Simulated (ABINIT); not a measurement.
Si3N4 (Fd-3m), treated twice.

It takes space group Fd-3m (No. 227, cubic). The conventional cell has a = 7.787 Å, b = 7.787 Å, c = 7.787 Å, α = 90.00°, β = 90.00°, γ = 90.00°. Nearest to Si lie 6 N at 1.89 Å. Si has 4 N at 1.79 Å nearest. Nearest to N lie 4 Si at 1.79 to 1.89 Å. Farther neighbours and most contacts between anions are not listed.

```xyz
14
Lattice="0.0000 3.8937 3.8937 3.8937 0.0000 3.8937 3.8937 3.8937 0.0000" Properties=species:S:1:pos:R:3 pbc="T T T"
Si    2.9203    2.9203    0.9734
Si    2.9203    0.9734    2.9203
Si    0.9734    2.9203    2.9203
Si    0.9734    0.9734    0.9734
Si    5.8406    5.8406    5.8406
Si    3.8937    3.8937    3.8937
N     2.8624    2.8624    2.8624
N     6.8719    4.8092    4.8092
N     4.8092    4.8092    6.8719
N     4.8092    6.8719    4.8092
N     4.9251    4.9251    2.8624
N     4.9251    2.8624    4.9251
N     6.8719    6.8719    6.8719
N     2.8624    4.9251    4.9251
```

The cell and positions are those that the Materials Project relaxed with its own functionals (PBE, PBE+U or r2SCAN), kept fixed. This is not the form that Si3N4 usually takes at ambient conditions.

The first (ABINIT, G0W0 on PBE, norm-conserving files, 4×4×4 mesh, 110 bands, screening to 106.1 eV, Godby-Needs plasmon pole) moved the gap on the mesh from 3.40 eV to 4.34 eV.

What gap does the second give (ABINIT, evGW on PBE, norm-conserving files, 4×4×4 mesh, 110 bands, screening to 106.1 eV, Godby-Needs plasmon pole, carried to self-consistency)?

4.71 eV, that is +0.37 eV from the first. Updating W too weakens the screening and widens the gap further.

In the updated screening the q = 0 part is built from Kohn-Sham bands under a rigid shift, the other q from the quasiparticle levels.

Wall times in the study that this comes from, which may hold more runs than are used here (ABINIT, PBE, Si3N4, 14 atoms, k-mesh 4×4×4, cutoff 36 Ha), all on 8 MPI ranks of Intel Xeon Platinum 8488C (Sapphire Rapids), shared host:

| run | bands | screening cutoff | frequencies | runs | wall time |
| --- | --- | --- | --- | --- | --- |
| SCF | – | – | – | 1 | 22 s |
| states at fixed density | 120 | – | – | 1 | 44 s |
| screening | 110 | 3.9 Ha | plasmon pole | 1 | 2.2 min |
| G0W0 self-energy | 110 | 3.9 Ha | plasmon pole | 1 | 18 s |
| screening, one cycle | 110 | 3.9 Ha | plasmon pole | 6 | 37 to 76 s each |
| evGW self-energy, one cycle | 110 | 3.9 Ha | plasmon pole | 3 | 6.7 to 7 min each |

Each time is that of one step. Some steps read the files of earlier runs, which need not all be listed here.

[Paths, hosts, dates, memory and timing lines, banners, echoed tables and standing remarks are left out of the program output.]

[Logs are printed without paths, hosts, clocks, repeated set-up lines and the standing remarks that a program may print on its own settings, such as how far it seeks lower states.]

[Runs of the session that timed out or met a known fault of the program may be left out.]

[Hosts, paths, dates, database ids (printed as entryN), source tags and the programs' standing remarks are cut or masked in the printed files.]

[G0W0 gaps are taken among the corrected bands and points alone; a level outside them can change the order at an edge.]

[Where the unnamed code stands beside ABINIT at settings called matched, ABINIT's density can come from a denser mesh and the files from another edition; pairs whose starting gaps differed by over 0.03 eV were left out, so agreement reads better than it is.]
